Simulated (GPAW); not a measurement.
# A resonance of the P K edge of BP (P6_3mc) against bond length

The cell was scaled uniformly, with the atoms at fixed fractional places, and the P K spectrum of atom 1 (3 B at 1.96 Å and 1 B at 1.98 Å (tetrahedral, site symmetry 3m) at V × 1) was computed each time (GPAW, LDA, full core hole (charged cell), 12-atom cell with 5.5 Å between holes, 5×5×5 k points, dipole transitions, Gaussian full width 0.9 eV up to 4 eV, rising linearly to 3.5 eV at 25 eV). One of the maxima over 12 eV that can be followed through the series is drawn at random; its energy counts from each run's own zero, the lowest empty level, and is refined by a parabola through three grid points.

| volume | nearest distance R (Å) | maximum (eV) |
| --- | --- | --- |
| V × 0.94 | 1.917 | ? |
| V × 0.97 | 1.938 | 15.84 |
| V × 1 | 1.957 | 15.34 |
| V × 1.03 | 1.977 | 14.87 |
| V × 1.06 | 1.996 | 14.50 |

A scattering resonance should follow E = a + b/R². Fit this to the given rows and predict the maximum at V × 0.94.

With x = 1/R²: 0.26625, 0.26111, 0.25585 and 0.25100 Å⁻², mean 0.25855; the mean of E is 15.137 eV. Σ(x − x̄)(E − Ē) = 0.01146 and Σ(x − x̄)² = 0.0001301, so b = 88.1 eV Å² and a = 15.137 − 88.1 × 0.25855 = -7.64 eV. The line passes the given rows within 0.03 eV. At R = 1.917 Å, x = 0.27212 and E = 16.33 eV. The run gives 16.37 eV: the extrapolation misses by -0.04 eV, against a total move of 1.87 eV over the series. The offset a shouldn't be read as the rule's energy origin: the zero itself moves with volume. Over so small a range of R any smooth trend fits this form. The holes are only 5.5 Å apart, so the shape is probably not converged with cell size; no larger cell was run here. The mesh is coarse (0.27 Å⁻¹ between points), so small maxima may be mesh ripples.

Measured cost of this study's runs, whether or not they are used above (GPAW, LDA, BP, cutoff 430 eV), all on 4 MPI ranks of Intel Xeon Platinum 8488C (Sapphire Rapids), shared host:

| run | atoms | k-mesh | spectrum's k-mesh | empty bands | core hole | wall time |
| --- | --- | --- | --- | --- | --- | --- |
| SCF | 4 | 9×9×5 | – | – | – | 5.3 s |
| core-level spectrum | 12 | 4×4×4 | 5×5×5 | 86 | FCH | 80 s |
| core-level spectrum | 12 | 4×4×4 | 5×5×5 | 81 | FCH | 76 s |
| core-level spectrum | 12 | 4×4×4 | 5×5×5 | 84 | FCH | 79 s |
| core-level spectrum | 12 | 4×4×4 | 5×5×5 | 89 | FCH | 86 s |
| core-level spectrum | 12 | 4×4×4 | 5×5×5 | 91 | FCH | 83 s |

[Hosts, paths, dates, database ids (printed as entryN), source tags and the programs' standing remarks are cut or masked in the printed files.]

[Lists of maxima count a maximum above −3 eV only where it reaches 4 % of the highest in the window and stands out from its surroundings by 2 % of it (1.5 % where it reaches 55 %); shoulders and weaker maxima are passed over, and of the rest the first, up to two pre-edge ones and the few strongest are named.]
